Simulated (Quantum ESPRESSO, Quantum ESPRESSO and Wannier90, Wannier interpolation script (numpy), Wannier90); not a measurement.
## Spin Hall response of Ru

Aim: the intrinsic spin Hall conductivity of Ru and its change with filling.

Method: PBE, plane waves, spinors with spin–orbit coupling; Wannier interpolation, in Quantum ESPRESSO and Wannier90.

### Step 1. The starting structure

Symmetry: P6_3/mmc, No. 194, hexagonal system. Conventional cell: a = 2.706 Å, b = 2.706 Å, c = 4.282 Å, α = 90.00°, β = 90.00°, γ = 120.00°. Nearest to Ru lie 12 Ru at 2.65 to 2.71 Å.

The cell is taken from the Crystallography Open Database. 

### Step 2. Self-consistent run

A spin Hall current needs spin–orbit coupling here, so the states are spinors from the start. The run fixes the density and the energy scale for the windows of the Wannier step.

File scf.in:

```
&control
  calculation = 'scf', prefix = 'w', outdir = './tmp', pseudo_dir = './pseudo'
/
&system
  ibrav = 0, nat = 2, ntyp = 1
  ecutwfc = 71
  occupations = 'smearing', smearing = 'fd', degauss = 0.003675
  nbnd = 55
  noncolin = .true., lspinorb = .true.
/
&electrons
  conv_thr = 1e-09, mixing_beta = 0.4, mixing_mode = 'plain', electron_maxstep = 100
/
CELL_PARAMETERS angstrom
 2.70580000 0.00000000 0.00000000
 -1.35290000 2.34329154 0.00000000
 0.00000000 0.00000000 4.28190000
ATOMIC_SPECIES
 Ru 1.0 Ru.upf
ATOMIC_POSITIONS crystal
 Ru 0.33333333 0.66666667 0.25000000
 Ru 0.66666667 0.33333333 0.75000000
K_POINTS automatic
 9 9 5 0 0 0
```

Run with:

```console
$ OMP_NUM_THREADS=1 mpirun -n 4 pw.x -nk 4 -in scf.in > scf.out
```

The program printed:

```text
[excerpt: banner, timings and solver notes left out]
Program PWSCF v.7.5 starts
     bravais-lattice index     =            0
     lattice parameter (alat)  =       5.1132  a.u.
     unit-cell volume          =     183.2125 (a.u.)^3
     number of atoms/cell      =            2
     number of atomic types    =            1
     number of electrons       =        32.00
     number of Kohn-Sham states=           55
     kinetic-energy cutoff     =      71.0000  Ry
     charge density cutoff     =     284.0000  Ry
     scf convergence threshold =      1.0E-09
     mixing beta               =       0.4000
     number of iterations used =            8  plain     mixing
     Exchange-correlation= PBE
                           (   1   4   3   4   0   0   0)
     Non magnetic calculation with spin-orbit
     celldm(1)=   5.113221  celldm(2)=   0.000000  celldm(3)=   0.000000
     celldm(4)=   0.000000  celldm(5)=   0.000000  celldm(6)=   0.000000
     crystal axes: (cart. coord. in units of alat)
               a(1) = (   1.000000   0.000000   0.000000 )
               a(2) = (  -0.500000   0.866025   0.000000 )
               a(3) = (   0.000000   0.000000   1.582489 )
     reciprocal axes: (cart. coord. in units 2 pi/alat)
               b(1) = (  1.000000  0.577350 -0.000000 )
               b(2) = (  0.000000  1.154701  0.000000 )
               b(3) = (  0.000000 -0.000000  0.631916 )
     PseudoPot. # 1 for Ru read from file:
     ./pseudo/Ru.upf
     Pseudo is Norm-conserving + core correction, Zval = 16.0
     Generated using ONCVPSP code by D. R. Hamann
     atomic species   valence    mass     pseudopotential
     Ru               16.00     1.00000     Ru( 1.00)
     24 Sym. Ops., with inversion, found (12 have fractional translation)
   Cartesian axes
     site n.     atom                  positions (alat units)
         1        Ru     tau(   1) = (  -0.0000000   0.5773503   0.3956224  )
         2        Ru     tau(   2) = (   0.5000000   0.2886751   1.1868671  )
     number of k points=    36  Fermi-Dirac smearing, width (Ry)=  0.0037
                       cart. coord. in units 2pi/alat
        k(    1) = (   0.0000000   0.0000000   0.0000000), wk =   0.0024691
        k(    2) = (   0.0000000   0.0000000   0.1263831), wk =   0.0049383
        k(    3) = (   0.0000000   0.0000000   0.2527663), wk =   0.0049383
        k(    4) = (   0.0000000   0.1283001   0.0000000), wk =   0.0148148
        k(    5) = (   0.0000000   0.1283001   0.1263831), wk =   0.0296296
        k(    6) = (   0.0000000   0.1283001   0.2527663), wk =   0.0296296
        k(    7) = (   0.0000000   0.2566001   0.0000000), wk =   0.0148148
[... cut ...]
   -18.4134 -18.4134 -18.3670 -18.3670 -18.2201 -18.2201 -18.1558 -18.1558
    18.1207  18.1207  19.3793  19.3793  19.3966  19.3966  19.9243  19.9243
    20.8120  20.8120  20.9218  20.9218  22.6358  22.6358  24.6561  24.6561
    24.7970  24.7970  25.1652  25.1652  30.7415  30.7415  30.9409  30.9409
    31.0145  31.0145  37.7090  37.7090  39.2650  39.2650  39.4851  39.4851
    39.4869  39.4869  39.6626  39.6626  39.7216  39.7216  49.4859
          k = 0.3333 0.5774 0.1264 (  1842 PWs)   bands (ev):
   -49.1806 -49.1806 -49.1806 -49.1806 -21.6695 -21.6695 -21.6637 -21.6637
   -18.5023 -18.5023 -18.3531 -18.3531 -18.2072 -18.2072 -18.0764 -18.0764
    18.4303  18.4303  19.2335  19.2335  19.2759  19.2759  19.9537  19.9537
    20.8863  20.8863  20.9160  20.9160  22.5240  22.5240  24.2655  24.2655
    24.7965  24.7965  24.8624  24.8624  31.2277  31.2277  31.3092  31.3092
    31.7342  31.7342  36.6877  36.6877  37.1201  37.1201  37.2653  37.2653
    40.9558  40.9558  42.0995  42.0995  42.1997  42.1997  49.0056
          k = 0.3333 0.5774 0.2528 (  1860 PWs)   bands (ev):
   -49.1807 -49.1807 -49.1807 -49.1807 -21.6846 -21.6846 -21.6659 -21.6659
   -18.5833 -18.5833 -18.3595 -18.3595 -18.1870 -18.1870 -17.9838 -17.9838
    19.0189  19.0189  19.0810  19.0810  19.2039  19.2039  19.8479  19.8479
    20.9344  20.9344  21.0044  21.0044  22.3837  22.3837  22.9272  22.9272
    24.9244  24.9244  24.9566  24.9566  31.9172  31.9172  32.0300  32.0300
    33.5417  33.5417  35.2224  35.2224  35.4555  35.4555  35.5485  35.5485
    43.5940  43.5940  44.2305  44.2305  44.2809  44.2809  46.6815
     the Fermi energy is    23.8173 ev
!    total energy              =    -404.30563174 Ry
     estimated scf accuracy    <          7.5E-10 Ry
     smearing contrib. (-TS)   =      -0.00094352 Ry
     internal energy E=F+TS    =    -404.30468823 Ry
     The total energy is F=E-TS. E is the sum of the following terms:
     one-electron contribution =     -64.69660310 Ry
     hartree contribution      =      56.69171146 Ry
     xc contribution           =     -68.31538381 Ry
     ewald contribution        =    -327.98441277 Ry
     convergence has been achieved in   8 iterations
     XML data file, charge density, pseudopotentials, collected wavefunctions
     Called by init_run:
     Called by electrons:
     Called by c_bands:
     Called by *egterg:
     Called by h_psi:
                                        0.00s GPU  (     299 calls)
     General routines
     Parallel routines
=------------------------------------------------------------------------------=
   JOB DONE.
=------------------------------------------------------------------------------=
=------------------------------------------------------------------------------=
   JOB DONE.
=------------------------------------------------------------------------------=
```

It took 19 s on 4 MPI ranks of Intel Xeon Platinum 8375C at 2.90GHz (Ice Lake), shared host.

Numbers from this step:

- Fermi energy: 23.82 eV

The run, held to time reversal, converged; its Fermi energy lies at 23.82 eV on this program's zero.

### Step 3. Reference path

A path that lies mostly off the mesh serves as the test of the interpolation.

File bands.in:

```
&control
  calculation = 'bands', prefix = 'w', outdir = './tmp', pseudo_dir = './pseudo', verbosity = 'low'
/
&system
  ibrav = 0, nat = 2, ntyp = 1
  ecutwfc = 71
  occupations = 'smearing', smearing = 'fd', degauss = 0.003675
  nbnd = 55
  noncolin = .true., lspinorb = .true.
/
&electrons
  conv_thr = 1e-09, mixing_beta = 0.4, mixing_mode = 'plain', electron_maxstep = 100, diago_full_acc = .true.
/
CELL_PARAMETERS angstrom
 2.70580000 0.00000000 0.00000000
 -1.35290000 2.34329154 0.00000000
 0.00000000 0.00000000 4.28190000
ATOMIC_SPECIES
 Ru 1.0 Ru.upf
ATOMIC_POSITIONS crystal
 Ru 0.33333333 0.66666667 0.25000000
 Ru 0.66666667 0.33333333 0.75000000
K_POINTS crystal_b
6
 0.00000000 0.00000000 0.00000000 10
 0.50000000 0.00000000 0.00000000 10
 0.33333333 0.33333333 0.00000000 10
 0.00000000 0.00000000 0.00000000 10
 0.00000000 0.00000000 0.50000000 10
 0.50000000 0.00000000 0.50000000 10
```

Run with:

```console
$ OMP_NUM_THREADS=1 mpirun -n 4 pw.x -nk 4 -in bands.in > bands.out
```

The program printed:

```text
[excerpt: banner, timings and solver notes left out]
[banner, memory and clock lines left out]
     bravais-lattice index     =            0
     lattice parameter (alat)  =       5.1132  a.u.
     unit-cell volume          =     183.2125 (a.u.)^3
     number of atoms/cell      =            2
     number of atomic types    =            1
     number of electrons       =        32.00
     number of Kohn-Sham states=           55
     kinetic-energy cutoff     =      71.0000  Ry
     charge density cutoff     =     284.0000  Ry
     Exchange-correlation= PBE
[...]
-49.1941 -49.1941 -49.1941 -49.1941 -21.6595 -21.6595 -21.6595 -21.6595
   -18.4832 -18.4832 -18.4832 -18.4832 -17.9799 -17.9799 -17.9799 -17.9799
    17.6497  17.6497  17.6497  17.6497  19.1732  19.1732  19.1732  19.1732
    22.6571  22.6571  22.6571  22.6571  24.1654  24.1654  24.1654  24.1654
    25.3924  25.3924  25.3924  25.3924  27.1084  27.1084  27.1084  27.1084
    34.2890  34.2890  34.2890  34.2890  40.4887  40.4887  40.4887  40.4887
    41.4407  41.4407  41.4407  41.4407  45.6816  45.6816  45.6816
     XML data file, pseudopotentials, collected wavefunctions
                                        0.00s GPU  (     480 calls)
                                        0.00s GPU  (     480 calls)
```

The job ended after 21 s (4 MPI ranks).

### Step 4. Non-self-consistent run

This interface needs every point of a uniform mesh, without symmetry, and many empty states for the outer window.

File nscf.in:

```
&control
  calculation = 'nscf', prefix = 'w', outdir = './tmp', pseudo_dir = './pseudo', verbosity = 'low'
/
&system
  ibrav = 0, nat = 2, ntyp = 1
  ecutwfc = 71
  occupations = 'smearing', smearing = 'fd', degauss = 0.003675
  nbnd = 90
  noncolin = .true., lspinorb = .true.
  nosym = .true., noinv = .true.
/
&electrons
  conv_thr = 1e-09, mixing_beta = 0.4, mixing_mode = 'plain', electron_maxstep = 100, diago_full_acc = .true.
/
CELL_PARAMETERS angstrom
 2.70580000 0.00000000 0.00000000
 -1.35290000 2.34329154 0.00000000
 0.00000000 0.00000000 4.28190000
ATOMIC_SPECIES
 Ru 1.0 Ru.upf
ATOMIC_POSITIONS crystal
 Ru 0.33333333 0.66666667 0.25000000
 Ru 0.66666667 0.33333333 0.75000000
K_POINTS crystal
108
 0.0000000000 0.0000000000 0.0000000000 0.00925926
 0.0000000000 0.0000000000 0.3333333333 0.00925926
 0.0000000000 0.0000000000 0.6666666667 0.00925926
 ... (the rest of the uniform mesh)
```

Run with:

```console
$ OMP_NUM_THREADS=1 mpirun -n 4 pw.x -nk 4 -in nscf.in > nscf.out
```

The program printed:

```text
[excerpt: banner, timings and solver notes left out]
[banner, memory and clock lines left out]
     bravais-lattice index     =            0
     lattice parameter (alat)  =       5.1132  a.u.
     unit-cell volume          =     183.2125 (a.u.)^3
     number of atoms/cell      =            2
     number of atomic types    =            1
     number of electrons       =        32.00
     number of Kohn-Sham states=           90
     kinetic-energy cutoff     =      71.0000  Ry
     charge density cutoff     =     284.0000  Ry
[...]
Dense  grid:    14857 G-vectors     FFT dimensions: (  27,  27,  45)
     The potential is recalculated from file :
     ./tmp/w.save/charge-density
     Starting wfcs are   40 randomized atomic wfcs +   50 random wfcs
     Band Structure Calculation
     End of band structure calculation
     Number of k-points >= 100: set verbosity='high' to print the bands.
     the Fermi energy is    23.6859 ev
     (compare with:    23.8173 eV, computed in scf)
     XML data file, pseudopotentials, collected wavefunctions
                                        0.00s GPU  (     961 calls)
                                        0.00s GPU  (     961 calls)
```

Elapsed: 83 s, on 4 MPI ranks; 5.5 min of CPU time.

### Step 5. Overlaps, projections and spin matrices

Overlaps between neighbouring points give spreads and the position operator; the spin matrices serve the spin current.

File pw2wan.in:

```
&inputpp
  outdir = './tmp', prefix = 'w', seedname = 'w'
  write_mmn = .true., write_amn = .true., write_spn = .true., spn_formatted = .true.
/
```

Run with:

```console
$ OMP_NUM_THREADS=1 mpirun -n 4 pw2wannier90.x -in pw2wan.in > pw2wannier90.out
```

The program printed:

```text
[excerpt: banner, timings and solver notes left out]
[banner, memory and clock lines left out]
     Reading nscf_save data
     ./tmp/w.save/
     IMPORTANT: XC functional enforced from input :
     Exchange-correlation= PBE
                           (   1   4   3   4   0   0   0)
     Any further DFT definition will be discarded
     Please, verify this is what you really want
     Reading collected, re-writing distributed wavefunctions
      Spin CASE ( non-collinear )
  Wannier mode is: standalone
  -----------------
  *** Reading nnkp
  -----------------
[...]
-0.000005    0.577353    0.395622  1  1  1    1.000000
[... cut ...]
  *** Compute  A projections
  Number of local k points =      108
  AMN calculated
  ---------------
  *** Compute  M
  ---------------
  Number of local k points =      108
  MMN calculated
  ------------------
  *** Compute  Spin
  ------------------
  Number of local k points =      108
  SPIN calculated
  *** Orbital terms are not computed
  *** SHC terms are not computed
  ----------------
  *** Write bands
  ----------------
  *** Plot info is not printed
  *** Parity info is not printed
  ------------
  *** Stop pp
  ------------
     Internal routines:
     Internal routines:
```

Elapsed: 26 s, on 4 MPI ranks.

### Step 6. Wannier90

The subspace is chosen for smoothness across the zone with the frozen states kept; with no localisation steps the functions are the projections of the trial orbitals on that subspace.

File w.win:

```
num_wann = 36
num_bands = 74
exclude_bands = 1-16
dis_win_max = 68.82
dis_froz_max = 26.82
dis_num_iter = 100
dis_conv_tol = 1e-7
dis_mix_ratio = 0.8
num_iter = 0
conv_tol = 1e-6
conv_window = 4
num_print_cycles = 50
guiding_centres = true
spinors = true
spn_formatted = true
write_u_matrices = true
begin projections
f=0.333333,0.666667,0.250000:s;p;d
f=0.666667,0.333333,0.750000:s;p;d
end projections
begin unit_cell_cart
ang
 2.70580000 0.00000000 0.00000000
 -1.35290000 2.34329154 0.00000000
 0.00000000 0.00000000 4.28190000
end unit_cell_cart
begin atoms_frac
Ru 0.33333333 0.66666667 0.25000000
Ru 0.66666667 0.33333333 0.75000000
end atoms_frac
mp_grid = 6 6 3
begin kpoints
 0.0000000000 0.0000000000 0.0000000000
 0.0000000000 0.0000000000 0.3333333333
 0.0000000000 0.0000000000 0.6666666667
 ... (the rest of the uniform mesh)
end kpoints
```

Run with:

```console
$ OMP_NUM_THREADS=1 mpirun -n 4 wannier90.x w > wannier90.out
```

The program printed:

```text
[excerpt: banners, tables of k-points and intermediate centres left out]
                                    SYSTEM
                                    ------
                              Lattice Vectors (Ang)
                    a_1     2.705800   0.000000   0.000000
                    a_2    -1.352900   2.343292   0.000000
                    a_3     0.000000   0.000000   4.281900
                   Unit Cell Volume:      27.14929  (Ang^3)
                        Reciprocal-Space Vectors (Ang^-1)
                    b_1     2.322117   1.340675  -0.000000
                    b_2     0.000000   2.681350   0.000000
                    b_3     0.000000  -0.000000   1.467383
 *----------------------------------------------------------------------------*
 |   Site       Fractional Coordinate          Cartesian Coordinate (Ang)     |
 +----------------------------------------------------------------------------+
 | ru   1   0.33333   0.66667   0.25000   |   -0.00000   1.56219   1.07048    |
 | ru   2   0.66667   0.33333   0.75000   |    1.35290   0.78110   3.21143    |
 *----------------------------------------------------------------------------*
                                ------------
                                K-POINT GRID
[... cut ...]
  WF centre and spread   18  (  0.000005,  1.560963,  1.070475 )     0.79442552
  WF centre and spread   19  (  1.352894,  0.781101,  3.211425 )     2.04621199
  WF centre and spread   20  (  1.352894,  0.781101,  3.211425 )     2.04621199
  WF centre and spread   21  (  1.352907,  0.781093,  3.211425 )     2.13906884
  WF centre and spread   22  (  1.352907,  0.781093,  3.211425 )     2.13906884
  WF centre and spread   23  (  1.352907,  0.739935,  3.211425 )     2.11043793
  WF centre and spread   24  (  1.352907,  0.739935,  3.211425 )     2.11043793
  WF centre and spread   25  (  1.352903,  0.825062,  3.211425 )     2.11076788
  WF centre and spread   26  (  1.352903,  0.825062,  3.211425 )     2.11076788
  WF centre and spread   27  (  1.352900,  0.781097,  3.211425 )     0.77348613
  WF centre and spread   28  (  1.352900,  0.781097,  3.211425 )     0.77348613
  WF centre and spread   29  (  1.352895,  0.764610,  3.211425 )     0.79319152
  WF centre and spread   30  (  1.352895,  0.764610,  3.211425 )     0.79319152
  WF centre and spread   31  (  1.352901,  0.797788,  3.211425 )     0.79319347
  WF centre and spread   32  (  1.352901,  0.797788,  3.211425 )     0.79319347
  WF centre and spread   33  (  1.352897,  0.779868,  3.211425 )     0.79442601
  WF centre and spread   34  (  1.352897,  0.779868,  3.211425 )     0.79442601
  WF centre and spread   35  (  1.352895,  0.782328,  3.211425 )     0.79442552
  WF centre and spread   36  (  1.352895,  0.782328,  3.211425 )     0.79442552
  Sum of centres and spreads ( 24.352200, 42.179247, 77.074200 )    49.42083725
         Spreads (Ang^2)       Omega I      =    28.636853086
        ================       Omega D      =     0.039540985
                               Omega OD     =    20.744443159
    Final Spread (Ang^2)       Omega Total  =    49.420837230
 Writing checkpoint file w.chk... done
 *---------------------------------------------------------------------------*
 |                               PLOTTING                                    |
 *---------------------------------------------------------------------------*
 *===========================================================================*
 *===========================================================================*
 All done: wannier90 exiting
```

Wannier90's subspace iteration was stopped at its cap, which is common practice; the check of the interpolation is the first test of the model.

Numbers from this step:

```yaml
gauge_invariant_spread: 28.64 Å²
diagonal_spread: 0.03954 Å²
off_diagonal_spread: 20.74 Å²
total_spread: 49.42 Å²
```

(Continued in part 2 of 2.)

[Logs and program files are shortened in this print: banners, set-up blocks, solver, clock and traceback lines can be left out without a mark of their own.]

[Logs are printed without paths, hosts, clocks, repeated set-up lines and the standing remarks that a program may print on its own settings, such as how far it seeks lower states.]

[Hosts, paths, dates, database ids (printed as entryN), source tags and the programs' standing remarks are cut or masked in the printed files.]

[Where a cell is said to come from a database of computed structures, the database is the Materials Project.]

[Lattice constants of own cells that a recipe calls measured were typed without a cited source.]
